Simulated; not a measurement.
# Te_N in GaN (F-43m), charge +1, part 2 of 2

How does the lattice of GaN (F-43m) respond to Te_N at charge +1, and which states lie at the filling edge? The model is a cell of 54 host atoms with 1 N taken out and 1 Te put in.

Plane-wave PAW DFT, r2SCAN; relaxation and single points of a defect supercell at fixed charge in a uniform background.

So far: Set-up; Geometry, r2SCAN.

## (3) Levels and charges at this geometry

Level of this step: plane-wave PAW DFT, r2SCAN; single point of a charged defect supercell on the structure relaxed with r2SCAN; PAW set soft_1.

This run also reports how far each state near the gap is spread.

qp1.point/input.yaml

```yaml
crystal:
  checkpoint: "../qp1.relax.run"
  host: checkpoint
total_charge: 1
basis:
  ecutwfc: 500
  xc_grid: 2
hamiltonian:
  xc: r2scan
  pseudopotentials: { kind: paw, paw: { folder: soft_1 } }
kpoints:
  mp_grid: { grid: [2, 2, 2], shift: [0.5, 0.5, 0.5] }
scf:
  occupations: { method: fixed }
  max_iter: 100
output:
  forces: true
  eigenvalues: true
  charged_corrections:
    epsilon: 6.0
    static_epsilon: 10.56
    defect_position: [0.416667, 0.416667, 0.416667]
  eigenstates: { localisation: true }
  populations: true
  band_densities: [{ bands: [v1, v1] }, { bands: [c1, c1] }]
  write_density: true
  write_potential: true
  volumetric_format: npy
checkpoint:
  read: "../qp1.relax.run"
  write: "../qp1.point.run"
  compress: false
  write_wavefunctions: false
  write_every: 100000
```

Started as:

```
$ dft run input.yaml --threads 4 --pin off --max-ram 15073MiB --backend cpu --events-out ev --progress --plain --runs-dir out
```

Numbers of over 12 decimals in the logs are rounded to 6 here.

Log:

```text
[...]
Warning: at least one further symmetry operation maps every atom of the structure, as the run holds it, onto an atom to within 2.88e-5 (fractional), and is not used: no operation is sought that the atoms, as the run holds them, miss by more than 2.00e-5, [...]
crystal.checkpoint: the structure is that of <dir>, a `relax` run, at its step 6: its result, under r2scan at a charge of 1 e; 54 atoms read, 0 with a starting moment; crystal.structure_sha256 for this input is
[...]
Crystal: 54 atoms, lattice volume = 614.353 Å³
Basis set: ecut = 500 eV, 15593 PW (Γ), exchange–correlation on 144×144×144 points (8 copies of the dense FFT grid, shifted against one another)
Bands: 302, of which v1, the nominal top of the filled ones, is band 248 counted from 1 (247 counted from 0)
Symmetry: 1 space group operations
[...]
k-points: 4 of 8 (time reversal used)
[...]
Stability of the state it starts from, as read at its close in the unpolarized treatment: not read negative (Ritz values of 1 − χ₀K, real part plus size of imaginary part, from 1.1 to 1.4, by its mixing steps under no symmetry)
[...]
SCF iter   1: F=—  HF=-119377.921507 eV  |F-HF|=—  |Δ(HF+E_count)|=         —  Δρ=6.92e-7  dr2=3.18e-9  dr2_τ=1.83e-10  ethr=2.03e-12  ⟨swp⟩=3.0  Hψ=2984  notcnv=0
[...]
SCF iter   2: F=-119377.921507 eV  HF=-119377.921507 eV  |F-HF|=5.82e-10  |Δ(HF+E_count)|=  9.90e-10  Δρ=4.70e-7  dr2=1.42e-9  dr2_τ=2.44e-11  ethr=1.00e-12  ⟨swp⟩=6.0  Hψ=6108  notcnv=0
SCF 1 converged in 2 iterations: F = -119377.921507 eV  dr2 = 1.42e-9
[...]
SCF converged after 2 iterations
Free energy (F): -119377.921507 eV
[...]
Internal energy: -119377.921507 eV  (E = F + TS)
E sigma→0 (E₀):  -119377.921507 eV
Fermi energy:    10.246265 eV
[...]
--- Forces (eV/Å), atoms counted from 1 ---
  atom   1  Ga    -0.00009911     0.00004744    -0.00009209
  atom   2  N      0.00034983     0.00021261    -0.00001529
  [... 24 atoms left out ...]
  atom  27  Ga     0.00035093    -0.00039676     0.00022916
  atom  28  Te    -0.00104042    -0.00068482    -0.00070686
  atom  29  Ga     0.00073692     0.00002340    -0.00035350
  atom  30  N     -0.00014375    -0.00008034     0.00152444
  [... 1 atom left out ...]
  atom  32  N     -0.00042582    -0.00026650     0.00109830
  atom  33  Ga    -0.00005765     0.00019907    -0.00019034
  atom  34  N      0.00023619     0.00117543    -0.00026268
  [... 9 atoms left out ...]
  atom  44  N     -0.00083879    -0.00087729     0.00115314
  atom  45  Ga    -0.00014522    -0.00026395    -0.00014424
  atom  46  N      0.00104975    -0.00001994    -0.00000887
  [... 8 atoms left out ...]
  max |Σ_I F_I| component: 5.23e-3 eV/Å
--- Charged-cell corrections in eV (Makov–Payne, q = +1.000 e, ε = 6.000 of the electrons, 10.560 with the ions) ---
[...]
E_corr1          = +0.407697  (monopole, q²α_M/2εL)
  F Makov-Payne    = n/a  (the rows are of the electrons' constant alone; dft place-levels tells what screens the charge)
[...]
--- Band table (eV) ---
[...]
[... further k-points left out ...]
--- Löwdin populations: 54 sites ---
  site symbol       q [e]
     0     Ga     12.1487
     1      N      5.7964
  [... 24 atoms left out ...]
    26     Ga     12.3622
    27     Te     15.4949
    28     Ga     12.3623
    29      N      5.8014
  [... 1 atom left out ...]
    31      N      5.8017
    32     Ga     12.3623
    33      N      5.8014
  [... 9 atoms left out ...]
    43      N      5.8017
    44     Ga     12.3623
    45      N      5.8014
  [... 8 atoms left out ...]
  spilling = 0.001683 (of n_electrons = 496.000000)
--- Band densities, each state counted as filled ---
  window                                       electrons  max residual (eV)  cut levels
  bands: [v1, v1]                               2.000000             2.0e-9           1
  bands: [c1, c1]                               2.000000             1.3e-5           0
```

Wall time 63 s (4 threads of Arm Neoverse V1, shared host); peak memory 4.4 GiB.

States next to the filling edge at the first k-point, on the run's own zero (eigenstates.tsv). The participation number counts the atoms that a state is spread over, of 54; bands count from 0.

| spin | band | energy (eV) | occupation | participation | largest share on | share |
| --- | --- | --- | --- | --- | --- | --- |
| both | 242 | 9.306 | 2.00 | 31.5 | N54 | 0.05 |
| both | 243 | 9.672 | 2.00 | 27.7 | N52 | 0.06 |
| both | 244 | 9.672 | 2.00 | 27.7 | N6 | 0.06 |
| both | 245 | 9.717 | 2.00 | 9.6 | Te28 | 0.25 |
| both | 246 | 10.246 | 2.00 | 11.6 | Te28 | 0.20 |
| both | 247 | 10.246 | 2.00 | 11.6 | Te28 | 0.20 |
| both | 248 | 12.723 | 0.00 | 51.5 | N2 | 0.03 |
| both | 249 | 14.040 | 0.00 | 32.7 | Ga27 | 0.11 |
| both | 250 | 14.205 | 0.00 | 29.6 | Ga33 | 0.10 |
| both | 251 | 14.205 | 0.00 | 29.6 | Ga29 | 0.10 |
| both | 252 | 14.519 | 0.00 | 45.4 | Ga27 | 0.06 |

Under r2SCAN at the first k-point of a 2×2×2 shifted mesh, the highest filled state is spread over 12 of 54 atoms, and the lowest empty one, 2.48 eV above it, is spread over 51 of 54 atoms.

Löwdin populations of the atoms near the centre, and their excess over far atoms of the same element, which can also hold differences between inequivalent host sites (the log counts sites from 0):

| atom | distance from the centre (Å) | electrons | excess |
| --- | --- | --- | --- |
| Te28 | 0.00 | 15.495 | - |
| Ga33 | 2.37 | 12.362 | 0.205 |
| Ga45 | 2.37 | 12.362 | 0.205 |
| Ga29 | 2.37 | 12.362 | 0.205 |
| Ga27 | 2.38 | 12.362 | 0.205 |
| N34 | 3.24 | 5.801 | 0.004 |
| N32 | 3.24 | 5.802 | 0.004 |
| N46 | 3.24 | 5.801 | 0.004 |

Smooth density of the highest filled band in the ac plane at fractional y = 0.417, through the centre, with atoms of N and Te within 0.45 Å of it.

Values in Å⁻³, 13 rows by 16 columns, each cell a mean:
```
0.00 0.00 0.00 0.00 0.00 0.00 0.00 0.00 0.00 0.00 0.00 0.00 0.01 0.02 0.01 0.00
0.03 0.01 0.00 0.00 0.00 0.01 0.01 0.00 0.00 0.00 0.00 0.00 0.00 0.00 0.00 0.01
0.11 0.05 0.01 0.00 0.00 0.01 0.04 0.01 0.00 0.00 0.00 0.01 0.00 0.00 0.00 0.02
0.01 0.09 0.08 0.01 0.00 0.00 0.03 0.03 0.00 0.00 0.00 0.00 0.01 0.01 0.00 0.00
0.00 0.01 0.02 0.00 0.00 0.01 0.00 0.01 0.00 0.00 0.00 0.00 0.00 0.00 0.00 0.00
0.00 0.00 0.00 0.00 0.02 0.04 0.02 0.00 0.00 0.00 0.00 0.00 0.00 0.00 0.00 0.00
0.01 0.00 0.00 0.00 0.03 0.05 0.03 0.01 0.00 0.00 0.01 0.02 0.00 0.00 0.00 0.00
0.02 0.02 0.02 0.00 0.01 0.01 0.05 0.04 0.02 0.01 0.00 0.04 0.03 0.02 0.00 0.00
0.00 0.00 0.01 0.00 0.00 0.00 0.01 0.04 0.05 0.03 0.00 0.00 0.00 0.01 0.00 0.00
0.00 0.00 0.00 0.00 0.00 0.00 0.00 0.02 0.03 0.02 0.00 0.00 0.00 0.00 0.00 0.00
0.00 0.00 0.00 0.00 0.00 0.01 0.01 0.00 0.00 0.00 0.01 0.03 0.01 0.00 0.00 0.00
0.01 0.01 0.00 0.00 0.00 0.01 0.03 0.01 0.00 0.00 0.02 0.12 0.04 0.01 0.00 0.00
0.00 0.01 0.01 0.00 0.00 0.00 0.02 0.02 0.00 0.00 0.00 0.00 0.09 0.07 0.01 0.00
```
Columns run along a (9.5 Å), rows up along c (9.5 Å). Atoms in or near the plane, at fractional coordinates: N at (0.08, 0.08), N at (0.08, 0.42), N at (0.08, 0.76), N at (0.42, 0.08), Te at (0.42, 0.42), N at (0.42, 0.76), N at (0.76, 0.08), N at (0.76, 0.42), N at (0.75, 0.75).

Smooth density of the lowest empty band in the ac plane at fractional y = 0.417, through the centre, with atoms of N and Te within 0.45 Å of it.

Ten even steps from '0' (0.000 Å⁻³) to '9' (0.052 Å⁻³), each cell a mean:
```
000000000000000011100000000
000000000000000000000000000
000000000000000000000000000
010001000000000000000000000
134100100242000000243100000
028610000176200000266410000
014620000036300000026620000
000110000001100011001210011
100000000000000011100000011
110000000000000011100000001
000000000000000000000000000
000000000000000000000000000
011000000000000000111000000
126410000000000000155200000
038820000000000000037620000
001210000000000000001210000
000000000000000000000000000
000000000000000000000000000
000001100000000000000110000
110000100010000000000001000
265100000253100000144100000
179710000288300000048610000
036830000033100010012420000
001220000001000011000110000
```
Columns run along a (9.5 Å), rows up along c (9.5 Å). Atoms in or near the plane, at fractional coordinates: N at (0.08, 0.08), N at (0.08, 0.42), N at (0.08, 0.76), N at (0.42, 0.08), Te at (0.42, 0.42), N at (0.42, 0.76), N at (0.76, 0.08), N at (0.76, 0.42), N at (0.75, 0.75).

Electrostatic potential energy in the ac plane at fractional y = 0.417, through the centre, with atoms of N and Te within 0.45 Å of it. With pseudopotentials it is smooth inside the atoms' cores, unlike the true potential.

Ten even steps from '_' (-37 eV) to '@' (14 eV), each cell a mean:
```
%%##@@@@@@@@####@@%%##@@@@@@@@####@@%%##@@@@@@@@##%%@@
####%%@@@@@@%%########%%@@@@@@@@########%%@@@@@@@@####
##%%%%@@@@@@@@@@%%##%%@@@@@@@@@@@@%%##%%%%@@@@@@@@@@%%
####%%@@@@@@@@@@@@%%##%%@@@@@@@@@@@@%%##%%@@@@@@@@@@@@
==..::##@@@@@@@@@@++..::**@@@@@@@@@@++::--##@@@@@@@@@@
++____::##%%##%%%%**..__..##@@@@@@@@**____..##@@@@@@@@
%%==....**%%######%%++..__++%%######%%==____++%%######
##%%##**%%%%########%%##**##%%####%%##%%**++##%%######
####@@@@@@@@%%######%%@@@@@@@@####@@%%##@@@@@@@@####@@
####%%@@@@@@@@@@%%%%%%@@@@@@@@@@########%%@@@@@@@@####
##%%@@@@@@@@@@@@%%####%%@@@@@@@@@@%%##%%%%@@@@@@@@@@%%
%%##@@@@@@@@@@%%**----==##@@@@@@@@@@%%##%%@@@@@@@@@@@@
==..--%%@@@@@@%%==--##**--**@@@@@@@@**::::**@@@@@@@@@@
++____::%%@@@@@@**--@@@@%%--##@@@@@@##..____**@@@@@@@@
##--__..**@@@@%%%%==++@@@@==++%%%%@@%%++..__==%%######
##%%**++##%%####%%##==--==::==##%%####%%##++**%%####%%
%%##@@@@@@%%######%%%%##++++##%%%%######%%@@@@@@####@@
####%%@@@@@@########%%@@@@%%@@@@%%########%%@@@@%%####
##%%%%@@@@@@@@%%####%%@@@@@@@@@@@@@@%%####%%@@@@@@@@%%
%%##%%@@@@@@@@@@@@%%%%@@@@@@@@@@@@@@@@%%%%@@@@@@@@@@@@
++::--##@@@@@@@@@@**--==%%@@@@@@@@@@##----##@@@@@@@@@@
**____..##@@@@@@@@**____::%%@@@@@@@@**..__..##@@@@@@@@
%%==____++%%######%%--____++%%####%%%%==____==%%######
##%%**++##%%####%%####++==**%%########%%**==++%%####%%
```
Columns run along a (9.5 Å; values clipped at the 3rd and 97th percentile), rows up along c (9.5 Å). Atoms in or near the plane, at fractional coordinates: N at (0.08, 0.08), N at (0.08, 0.42), N at (0.08, 0.76), N at (0.42, 0.08), Te at (0.42, 0.42), N at (0.42, 0.76), N at (0.76, 0.08), N at (0.76, 0.42), N at (0.75, 0.75).

From the caveats of place-levels on the r2SCAN run of this state at a 2×2×2 shifted mesh, each cut to its opening words:

- charge +1: it parts from the run at its places by a charge that spreads by about 2.5 Å along one vector (1.3 Å or more is wide), by its potential at epsilon 6, taken for [...]

## (4) Results

| Quantity | Value |
| --- | --- |
| charge | +1 |
| total moment | none, the run has no spin polarisation |
| energy gained in the first finished relaxation of this state as set up | 12.97 eV, from the randomly displaced start |
| largest displacement from the ideal sites | 0.42 Å |
| neighbours of Te28 | Ga 2.37, Ga 2.37, Ga 2.37, Ga 2.37, N 3.25, N 3.25, N 3.25, N 3.25, N 3.25, N 3.25, N 3.25, N 3.25, N 3.25, N 3.25 Å |
| move of Te28 off its site | 0.00 Å |
| highest filled state at the first k-point | spread over 12 of 54 atoms |
| lowest empty state at the first k-point | 2.48 eV above it, spread over 51 of 54 atoms |

What this shows: At charge +1 the cell relaxes by 12.97 eV from its start (a figure that depends in part on that start) in its first finished relaxation; after the last one (r2SCAN) atoms stand up to 0.42 Å from the ideal sites; at the first k-point the highest filled state is spread over 12 of 54 atoms and the lowest empty one lies 2.48 eV above it. place-levels (r2SCAN) holds charge +1 at 0 μB, and puts (+1/0) at 2.26 eV (with band filling) above the valence top, with a gap of 2.17 eV. The energy fell by 12.969 eV from the randomly displaced start; against the sites as typed, Ga33 ends farthest off, by 0.42 Å, once the mean shift is taken out. Against a neutral run at the same places, place-levels reads the difference in charge as wide (2.45 Å where it is widest against the cell, wide from 1.35 Å); the carrier so read can be that of either run. Limits: r2SCAN makes the gap too small and tends to spread out bound carriers; spin–orbit coupling, which can matter with heavy atoms, is left out.

[Logs are printed without paths, hosts, clocks, repeated set-up lines and the standing remarks that a program may print on its own settings, such as how far it seeks lower states.]

[Hosts, paths, dates, database ids (printed as entryN), source tags and the programs' standing remarks are cut or masked in the printed files.]

[A defect's name tells the site on which it was built; relaxed atoms can leave that site.]

[For some hosts the program warned that the k-mesh of the response run may be too coarse for force constants and the static dielectric constant; such warnings are not shown here.]
